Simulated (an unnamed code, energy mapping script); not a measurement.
# YCo5: exchange couplings from total energies

Wanted: the magnetic order of YCo5, its couplings and an estimate of its ordering temperature, by LDA.

Main program and level: unnamed code; LDA; plane waves, collinear spin, no spin–orbit coupling.

### 1. The structure

The structure is hexagonal, space group P6/mmm (No. 191). The conventional cell has a = 4.942 Å, b = 4.942 Å, c = 3.976 Å, α = 90.00°, β = 90.00°, γ = 120.00°. Nearest to Y lie 18 Co at 2.85 to 3.17 Å. Nearest to Co lie 9 Co at 2.45 to 2.85 Å and 3 Y at 2.85 Å. Nearest to Co lie 8 Co at 2.45 to 2.47 Å and 4 Y at 3.17 Å. Farther neighbours are not listed.

Structure file:

```
Y Co
1.0
     4.94200    0.00000    0.00000
    -2.47100    4.27990    0.00000
     0.00000    0.00000    3.97600
Y Co
1 5
Direct
  0.00000 0.00000 0.00000
  0.33333 0.66667 0.00000
  0.66667 0.33333 0.00000
  0.50000 0.00000 0.50000
  0.50000 0.50000 0.50000
  0.00000 0.50000 0.50000
```

No correction acts on the open shell here, which makes this the cheap baseline.

### 2. Run 1 (parallel; cell A, 6 atoms)

Each cell gets its own parallel run on the same mesh, so that most of the mesh error cancels in the differences.

File input.yaml:

```yaml
crystal:
  lattice:
    - [0.0, 0.0, 3.976]
    - [4.942, 0.0, 0.0]
    - [-2.471, 4.279897546, 0.0]
  atoms:
    - { symbol: "Y", position: [0.0, 0.0, 0.0] }
    - { symbol: Co, position: [0.0, 0.333333333, 0.666666667], spin: 2.0 }
    - { symbol: Co, position: [0.0, 0.666666667, 0.333333333], spin: 2.0 }
    - { symbol: Co, position: [0.5, 0.5, 0.0], spin: 2.0 }
    - { symbol: Co, position: [0.5, 0.5, 0.5], spin: 2.0 }
    - { symbol: Co, position: [0.5, 0.0, 0.5], spin: 2.0 }
magnetization:
  spin_polarized: true
kpoints:
  mp_grid: { grid: [8, 7, 7] }
hamiltonian:
  xc: lda
scf:
  occupations: { method: fermi_dirac, width: 0.1 }
output:
  eigenvalues: true
```

Command:

```
$ dft run input.yaml --threads 4 --pin off --max-ram 14336MiB --backend cpu --events-out ev --progress --plain --runs-dir out
```

Numbers of over 12 decimals in the logs are rounded to 6 here.

What it wrote:

```text
Engine: dft, aarch64-unknown-linux-gnu
Pseudopotentials: kind: paw
Pseudopotential: Y, paw, valence charge 11, recommended cutoff 420 eV (normal), Y.paw
Pseudopotential: Co, paw, valence charge 17, recommended cutoff 420 eV (normal), Co.paw
Functional definition: SPW92
  exchange = slater_x
  correlation = pw_c
Crystal: 6 atoms, lattice volume = 84.097 Å³
Basis set: ecut = 420 eV, 1675 PW (Γ)
Bands: 64, of which v1, the nominal top of the filled ones, is band 48 counted from 1 (47 counted from 0)
Symmetry: 24 space group operations
Space group: P6/mmm (ITA 191), of the structure as read, at distance tolerance 4.4e-5 Å
Magnetic group: BNS 191.233 (UNI 1463), of the structure as read, at distance tolerance 4.4e-5 Å
k-points: 40 of 392
Non-local potential: Y, projectors of the file, l = 0: 3, l = 1: 2, l = 2: 2, l = 3: 1
Non-local potential: Co, projectors of the file, l = 0: 3, l = 1: 2, l = 2: 3, l = 3: 1
PAW form: soft (Blöchl's): semilocal exchange-correlation on the pseudo side does not see the compensation charge
PAW frozen core: Y, regenerated for the run's functional, and the local potential with it (the file was generated under x = pbe(κ = 0.804, μ = 0.219515), c = pbe(β = 0.066725))
PAW frozen core: Co, regenerated for the run's functional, and the local potential with it (the file was generated under x = pbe(κ = 0.804, μ = 0.219515), c = pbe(β = 0.066725))
PAW one-centre angular grid: Y, 590 points (default); XC on 64 Gauss nodes
PAW one-centre angular grid: Co, 590 points (default); XC on 64 Gauss nodes
Initial density: superposition of atomic densities (chi_scale 0.1, normalization cell, long waves kept (reshape's long-wave potential 0.00 eV rms))
Starting moments: Σ|m| = 10 μB on 5 of 6 sites
Initial wavefunctions: pseudopotential atomic-orbital guess
Functional: x = slater, c = lda
SCF iter   1: F=—  HF=-29061.859161 eV  |F-HF|=—  |Δ(HF+E_count)|=         —  Δρ=1.00e-1 (↑1.00e-1 ↓8.17e-2)  dr2=1.67e1  dr2_m=2.59e-1  M=8.092 μB ∫|m|=8.804 μB  β_m=0.30  ethr=3.10e-3  ⟨swp⟩=5.6  Hψ=15627  notcnv=0  defer=66
Mixer restart at iter 1: flushing history
preconditioner: auto → Kerker (q_TF=auto, 2.789 Å⁻¹)  [metal: Δε(μ)=0.011 eV  Ē_g=8.649 eV  σ=0.100 eV  W_gap=0.03  n_scr=26 (ndim 8)  ℏωp=29.8 eV  f_vac=0.000  D(μ)=8.31/eV (n_scr^D=118)]
spin=Collinear: Kerker preconditioning applied to the charge; magnetization (m = ρ↑ − ρ↓) channel mixes plain (no charge-response kernel on spin).
SCF iter   2: F=—  HF=-29056.034097 eV  |F-HF|=—  |Δ(HF+E_count)|=    5.83e0  Δρ=1.73e-2 (↑1.64e-2 ↓1.73e-2)  dr2=5.61e-1  dr2_m=7.99e-2  M=8.049 μB ∫|m|=8.871 μB  β_m=0.32  ethr=3.10e-3  ⟨swp⟩=2.5  Hψ=9935  notcnv=0  defer=220
SCF iter   3: F=—  HF=-29057.065408 eV  |F-HF|=—  |Δ(HF+E_count)|=    1.03e0  Δρ=1.71e-2 (↑9.50e-3 ↓1.71e-2)  dr2=3.80e-1  dr2_m=8.03e-2  M=7.741 μB ∫|m|=8.626 μB  β_m=0.60  ethr=5.84e-4  ⟨swp⟩=2.0  Hψ=6524  notcnv=0  defer=251
SCF iter   4: F=—  HF=-29058.949993 eV  |F-HF|=—  |Δ(HF+E_count)|=    1.88e0  Δρ=2.72e-2 (↑1.29e-2 ↓2.72e-2)  dr2=1.21e0  dr2_m=5.91e-2  M=7.305 μB ∫|m|=8.251 μB  β_m=0.59  ethr=3.96e-4  ⟨swp⟩=2.0  Hψ=7928  notcnv=0  defer=248
SCF iter   5: F=—  HF=-29059.671309 eV  |F-HF|=—  |Δ(HF+E_count)|=   7.21e-1  Δρ=4.72e-3 (↑4.28e-3 ↓4.72e-3)  dr2=9.01e-2  dr2_m=2.64e-3  M=7.107 μB ∫|m|=8.092 μB  β_m=0.90  ethr=3.96e-4  ⟨swp⟩=2.5  Hψ=10655  notcnv=0  defer=248
SCF iter   6: F=—  HF=-29059.740656 eV  |F-HF|=—  |Δ(HF+E_count)|=   6.93e-2  Δρ=6.16e-3 (↑3.04e-3 ↓6.16e-3)  dr2=6.89e-2  dr2_m=2.60e-3  M=6.959 μB ∫|m|=8.012 μB  β_m=0.82  ethr=9.38e-5  ⟨swp⟩=1.7  Hψ=6429  notcnv=0  defer=246
SCF iter   7: F=—  HF=-29059.738764 eV  |F-HF|=—  |Δ(HF+E_count)|=   1.89e-3  Δρ=2.03e-3 (↑1.01e-3 ↓2.03e-3)  dr2=5.50e-3  dr2_m=2.61e-4  M=6.928 μB ∫|m|=8.009 μB  β_m=0.68  ethr=7.18e-5  ⟨swp⟩=2.0  Hψ=7897  notcnv=0  defer=276
SCF iter   8: F=—  HF=-29059.738328 eV  |F-HF|=—  |Δ(HF+E_count)|=   4.36e-4  Δρ=1.46e-3 (↑7.38e-4 ↓1.46e-3)  dr2=3.48e-3  dr2_m=1.72e-4  M=6.924 μB ∫|m|=8.007 μB  β_m=0.80  ethr=5.73e-6  ⟨swp⟩=2.0  Hψ=6712  notcnv=0  defer=276
SCF iter   9: F=—  HF=-29059.738940 eV  |F-HF|=—  |Δ(HF+E_count)|=   6.11e-4  Δρ=3.39e-4 (↑1.69e-4 ↓3.39e-4)  dr2=1.24e-4  dr2_m=2.72e-5  M=6.934 μB ∫|m|=8.013 μB  β_m=0.90  ethr=3.63e-6  ⟨swp⟩=2.0  Hψ=6844  notcnv=0  defer=276
SCF iter  10: F=—  HF=-29059.738936 eV  |F-HF|=—  |Δ(HF+E_count)|=   4.21e-6  Δρ=4.01e-4 (↑1.85e-4 ↓4.01e-4)  dr2=2.08e-4  dr2_m=1.14e-5  M=6.937 μB ∫|m|=8.016 μB  β_m=0.90  ethr=1.29e-7  ⟨swp⟩=2.0  Hψ=7438  notcnv=0  defer=276
SCF iter  11: F=—  HF=-29059.738933 eV  |F-HF|=—  |Δ(HF+E_count)|=   2.33e-6  Δρ=6.68e-5 (↑2.56e-5 ↓6.68e-5)  dr2=3.16e-6  dr2_m=8.36e-7  M=6.935 μB ∫|m|=8.014 μB  β_m=0.78  ethr=1.29e-7  ⟨swp⟩=2.0  Hψ=6894  notcnv=0  defer=276
SCF iter  12: F=—  HF=-29059.738933 eV  |F-HF|=—  |Δ(HF+E_count)|=   3.25e-7  Δρ=4.48e-5 (↑1.22e-5 ↓4.48e-5)  dr2=1.63e-6  dr2_m=2.72e-7  M=6.936 μB ∫|m|=8.015 μB  β_m=0.89  ethr=3.29e-9  ⟨swp⟩=2.4  Hψ=7992  notcnv=0  defer=276
SCF iter  13: F=—  HF=-29059.738933 eV  |F-HF|=—  |Δ(HF+E_count)|=   7.77e-8  Δρ=9.07e-6 (↑9.07e-6 ↓4.57e-6)  dr2=1.35e-7  dr2_m=6.29e-9  M=6.936 μB ∫|m|=8.014 μB  β_m=0.86  ethr=1.70e-9  ⟨swp⟩=2.1  Hψ=6528  notcnv=0  defer=276
SCF iter  14: F=—  HF=-29059.738933 eV  |F-HF|=—  |Δ(HF+E_count)|=   2.82e-8  Δρ=4.19e-6 (↑2.40e-6 ↓4.19e-6)  dr2=1.73e-8  dr2_m=1.25e-9  M=6.936 μB ∫|m|=8.014 μB  β_m=0.93  ethr=1.41e-10  ⟨swp⟩=2.1  Hψ=7460  notcnv=0  defer=276
SCF iter  15: F=-29059.738933 eV  HF=-29059.738933 eV  |F-HF|=9.59e-9  |Δ(HF+E_count)|=  8.08e-10  Δρ=2.75e-6 (↑7.55e-7 ↓2.75e-6)  dr2=9.72e-9  dr2_m=8.73e-10  M=6.936 μB ∫|m|=8.014 μB  ethr=1.80e-11  ⟨swp⟩=6.4  Hψ=15452  notcnv=0
SCF 1 converged in 15 iterations: F = -29059.738933 eV  dr2 = 9.72e-9
  greatest PAW one-centre occupation: 1.002 electrons in one spin orbital (limit 2), on the Co atom at site 2 (counted from 0), in its partial waves of l = 1
SCF converged after 15 iterations
Magnetization: 6.9356 μB (51.4678 up, 44.5322 down)
Absolute magnetization: 8.0147 μB (∫|ρ↑−ρ↓|, with the PAW one-centre terms)
Spin contamination: 0.1985 ħ² per cell (⟨S²⟩ above its minimum at these occupations)
Per-site moments (μB) at R_I (Å): [(-0.142688, 1.176972), (1.480076, 1.009355), (1.480076, 1.009355), (1.495258, 1.009355), (1.495258, 1.009355), (1.495258, 1.009355)]
Free energy (F): -29059.738933 eV
Harris-Foulkes:  -29059.738933 eV  (|F-HF|=9.59e-9)
Internal energy: -29059.413925 eV  (E = F + TS)
E sigma→0 (E₀):  -29059.576429 eV
Entropy (-TS):   -0.325008 eV (-54.168 meV/atom)
Fermi energy:    15.195174 eV
--- Per-component energies (eV) ---
  E_band       = -1539.831635
  E_kinetic    = 2575.916126
  E_local      = -17865.947498  (includes V_loc(G=0)·N_el)
  E_nonlocal   = 2350.915787
  E_hartree    = 7562.121600
  E_xc         = -958.327539
  E_vxc        = -1219.696181  (∫ρ·V_xc dr)
  E_paw        = -9987.894976  (= ΣΔE_a)
  E_vpaw       = -2505.267435  (= ΣTr[D̂ρ^β])
  E_aug_tail   = 0.000192  (compensation charges beyond the density's cutoff)
  E_ewald      = -12738.618455
  E_core_change = 2.420839  (= ΣΔE_core)
  E_smearing   = -0.325008  (= −TS)
  E_closure    = 0.000000  (closes the sum)
  Σ components = -29059.738933   (vs F -29059.738933, Δ=0.00e0)
--- Band table (eV; the first three rows and the last of 80) ---
  k-point 0 ↑: bands = [... 44 lower, 13.7825, 14.0193, 14.0193, 14.8841, 14.8841, 14.8952, 16.2183, 16.4624, ... 12 higher]
  k-point 1 ↑: bands = [... 44 lower, 13.7681, 13.9921, 14.0003, 14.5818, 14.6884, 14.8844, 15.1713, 16.4079, ... 12 higher]
  k-point 2 ↑: bands = [... 44 lower, 13.7319, 13.9296, 13.9391, 14.0437, 14.2235, 14.3921, 14.8851, 15.8155, ... 12 higher]
  k-point 39 ↓: bands = [... 44 lower, 15.2626, 15.2663, 15.3688, 15.4718, 15.6193, 15.9277, 16.0900, 16.3219, ... 12 higher]
```

Run time: 12 s. Hardware: 4 threads of Arm Neoverse V1, shared host; peak memory 0.65 GiB; 44 s of CPU time.

Spin moment in the sphere by atom:

```csv
atom,spin moment in the sphere (μB)
Y1,-0.14
Co2,1.48
Co3,1.48
Co4,1.50
Co5,1.50
Co6,1.50
```

The run ends ferromagnetic.

### 3. Order 2: uncompensated ++−−−, cell A of 6 atoms

Reversing part of the moments probes the couplings between the two sets.

input.yaml, the sections that differ from step 2:

```yaml
crystal:
  lattice:
    - [0.0, 0.0, 3.976]
    - [4.942, 0.0, 0.0]
    - [-2.471, 4.279897546, 0.0]
  atoms:
    - { symbol: "Y", position: [0.0, 0.0, 0.0] }
    - { symbol: Co, position: [0.0, 0.333333333, 0.666666667], spin: 2.0 }
    - { symbol: Co, position: [0.0, 0.666666667, 0.333333333], spin: 2.0 }
    - { symbol: Co, position: [0.5, 0.5, 0.0], spin: -2.0 }
    - { symbol: Co, position: [0.5, 0.5, 0.5], spin: -2.0 }
    - { symbol: Co, position: [0.5, 0.0, 0.5], spin: -2.0 }
# magnetization, kpoints, hamiltonian, scf, output: as in step 2
```

What it wrote:

```text
[...]
Crystal: 6 atoms, lattice volume = 84.097 Å³
Basis set: ecut = 420 eV, 1675 PW (Γ)
Bands: 64, of which v1, the nominal top of the filled ones, is band 48 counted from 1 (47 counted from 0)
Symmetry: 24 space group operations
[...]
k-points: 40 of 392
[...]
Starting moments: Σ|m| = 10 μB on 5 of 6 sites
[...]
SCF iter   1: F=—  HF=-29062.119154 eV  |F-HF|=—  |Δ(HF+E_count)|=         —  Δρ=1.50e-1 (↑1.21e-1 ↓1.50e-1)  dr2=1.77e1  dr2_m=7.73e0  M=-1.063 μB ∫|m|=5.221 μB  β_m=0.30  ethr=3.10e-3  ⟨swp⟩=5.1  Hψ=15606  notcnv=0  defer=142
[...]
SCF iter  18: F=-29059.738933 eV  HF=-29059.738933 eV  |F-HF|=1.39e-8  |Δ(HF+E_count)|=   3.29e-9  Δρ=3.54e-6 (↑3.54e-6 ↓9.54e-7)  dr2=1.49e-8  dr2_m=1.31e-9  M=-6.936 μB ∫|m|=8.014 μB  ethr=2.97e-11  ⟨swp⟩=6.8  Hψ=14206  notcnv=0
SCF 1 converged in 18 iterations: F = -29059.738933 eV  dr2 = 1.49e-8
[...]
SCF converged after 18 iterations
Magnetization: -6.9356 μB (44.5322 up, 51.4678 down)
Absolute magnetization: 8.0147 μB (∫|ρ↑−ρ↓|, with the PAW one-centre terms)
[...]
Per-site moments (μB) at R_I (Å): [(0.142687, 1.176972), (-1.480078, 1.009355), (-1.480078, 1.009355), (-1.495255, 1.009355), (-1.495255, 1.009355), (-1.495255, 1.009355)]
Free energy (F): -29059.738933 eV
[...]
Internal energy: -29059.413924 eV  (E = F + TS)
E sigma→0 (E₀):  -29059.576429 eV
Entropy (-TS):   -0.325009 eV (-54.168 meV/atom)
Fermi energy:    15.195170 eV
[...]
--- Band table (eV; the first three rows and the last of 80) ---
  k-point 0 ↑: bands = [... 44 lower, 15.3301, 15.4257, 15.4257, 16.4262, 16.4262, 16.4645, 16.7373, 17.0603, ... 12 higher]
  k-point 1 ↑: bands = [... 44 lower, 15.3167, 15.3903, 15.3937, 15.7690, 16.1764, 16.2978, 16.4263, 17.0287, ... 12 higher]
  k-point 2 ↑: bands = [... 44 lower, 15.2086, 15.2753, 15.3037, 15.3452, 15.6892, 15.7649, 16.3632, 16.4267, ... 12 higher]
  k-point 39 ↓: bands = [... 44 lower, 13.8550, 13.8902, 13.9591, 13.9937, 14.1021, 14.4527, 14.6534, 15.0733, ... 12 higher]
```

Run time: 14 s. Hardware: 4 threads; peak memory 0.67 GiB; 54 s of CPU time.

Spin moment in the sphere by atom:

```csv
atom,spin moment in the sphere (μB)
Y1,0.14
Co2,-1.48
Co3,-1.48
Co4,-1.50
Co5,-1.50
Co6,-1.50
```

The run ends ferromagnetic, not as typed: a moment turned or collapsed in the SCF or in the program's search for a lower state.

### 4. Order 3: uncompensated +−++−, cell A of 6 atoms

Reversing part of the moments probes the couplings between the two sets.

input.yaml, the sections that differ from step 3:

```yaml
crystal:
  lattice:
    - [0.0, 0.0, 3.976]
    - [4.942, 0.0, 0.0]
    - [-2.471, 4.279897546, 0.0]
  atoms:
    - { symbol: "Y", position: [0.0, 0.0, 0.0] }
    - { symbol: Co, position: [0.0, 0.333333333, 0.666666667], spin: 2.0 }
    - { symbol: Co, position: [0.0, 0.666666667, 0.333333333], spin: -2.0 }
    - { symbol: Co, position: [0.5, 0.5, 0.0], spin: 2.0 }
    - { symbol: Co, position: [0.5, 0.5, 0.5], spin: 2.0 }
    - { symbol: Co, position: [0.5, 0.0, 0.5], spin: -2.0 }
# magnetization, kpoints, hamiltonian, scf, output: as in step 3
```

What it wrote:

```text
[...]
Crystal: 6 atoms, lattice volume = 84.097 Å³
Basis set: ecut = 420 eV, 1675 PW (Γ)
Bands: 64, of which v1, the nominal top of the filled ones, is band 48 counted from 1 (47 counted from 0)
Symmetry: 4 space group operations
[...]
k-points: 80 of 392 (time reversal used)
[...]
Starting moments: Σ|m| = 10 μB on 5 of 6 sites
[...]
k-point 0 ↑: bands = [... 44 lower, 13.7825, 14.0193, 14.0193, 14.8841, 14.8841, 14.8952, 16.2183, 16.4624, ... 12 higher]
  k-point 1 ↑: bands = [... 44 lower, 13.7681, 13.9921, 14.0003, 14.5818, 14.6884, 14.8844, 15.1713, 16.4079, ... 12 higher]
  k-point 2 ↑: bands = [... 44 lower, 13.7320, 13.9296, 13.9391, 14.0437, 14.2236, 14.3921, 14.8851, 15.8155, ... 12 higher]
  k-point 79 ↓: bands = [... 44 lower, 15.2641, 15.2666, 15.3109, 15.5496, 15.7386, 15.7663, 16.2305, 16.2777, ... 12 higher]
[key lines of the parts left out:]
SCF converged after 22 iterations
Magnetization: 6.9356 μB (51.4678 up, 44.5322 down)
Free energy (F): -29059.738933 eV
Fermi energy:    15.195181 eV
```

The job ended after 61 s (4 threads; peak memory 0.87 GiB; 4 min of CPU time).

The run ends ferromagnetic, not as typed: a moment turned or collapsed in the SCF or in the program's search for a lower state.

### 5. Order 4: uncompensated +++−−, cell A of 6 atoms

Reversing part of the moments probes the couplings between the two sets.

input.yaml, the sections that differ from step 4:

```yaml
crystal:
  lattice:
    - [0.0, 0.0, 3.976]
    - [4.942, 0.0, 0.0]
    - [-2.471, 4.279897546, 0.0]
  atoms:
    - { symbol: "Y", position: [0.0, 0.0, 0.0] }
    - { symbol: Co, position: [0.0, 0.333333333, 0.666666667], spin: 2.0 }
    - { symbol: Co, position: [0.0, 0.666666667, 0.333333333], spin: 2.0 }
    - { symbol: Co, position: [0.5, 0.5, 0.0], spin: 2.0 }
    - { symbol: Co, position: [0.5, 0.5, 0.5], spin: -2.0 }
    - { symbol: Co, position: [0.5, 0.0, 0.5], spin: -2.0 }
# magnetization, kpoints, hamiltonian, scf, output: as in step 4
```

What it wrote:

```text
[...]
Crystal: 6 atoms, lattice volume = 84.097 Å³
Basis set: ecut = 420 eV, 1675 PW (Γ)
Bands: 64, of which v1, the nominal top of the filled ones, is band 48 counted from 1 (47 counted from 0)
Symmetry: 8 space group operations
[...]
k-points: 80 of 392
[...]
Starting moments: Σ|m| = 10 μB on 5 of 6 sites
[...]
k-point 0 ↑: bands = [... 44 lower, 13.7824, 14.0193, 14.0193, 14.8841, 14.8841, 14.8952, 16.2183, 16.4624, ... 12 higher]
  k-point 1 ↑: bands = [... 44 lower, 13.7681, 13.9921, 14.0003, 14.5818, 14.6884, 14.8844, 15.1713, 16.4079, ... 12 higher]
  k-point 2 ↑: bands = [... 44 lower, 13.7319, 13.9295, 13.9391, 14.0437, 14.2235, 14.3920, 14.8851, 15.8155, ... 12 higher]
  k-point 79 ↓: bands = [... 44 lower, 15.1765, 15.2648, 15.4377, 15.5943, 15.6201, 16.0334, 16.0560, 16.3009, ... 12 higher]
[key lines of the parts left out:]
SCF converged after 18 iterations
Magnetization: 6.9356 μB (51.4678 up, 44.5322 down)
Free energy (F): -29059.738933 eV
Fermi energy:    15.195152 eV
```

Wall time 28 s (4 threads); peak memory 0.9 GiB.

The run ends ferromagnetic, not as typed: a moment turned or collapsed in the SCF or in the program's search for a lower state.

[end of part 1 of 2]

[Logs and program files are shortened in this print: banners, set-up blocks, solver, clock and traceback lines can be left out without a mark of their own.]

[Logs are printed without paths, hosts, clocks, repeated set-up lines and the standing remarks that a program may print on its own settings, such as how far it seeks lower states.]

[Hosts, paths, dates, database ids (printed as entryN), source tags and the programs' standing remarks are cut or masked in the printed files.]

[Where a cell is said to come from a database of computed structures, the database is the Materials Project.]
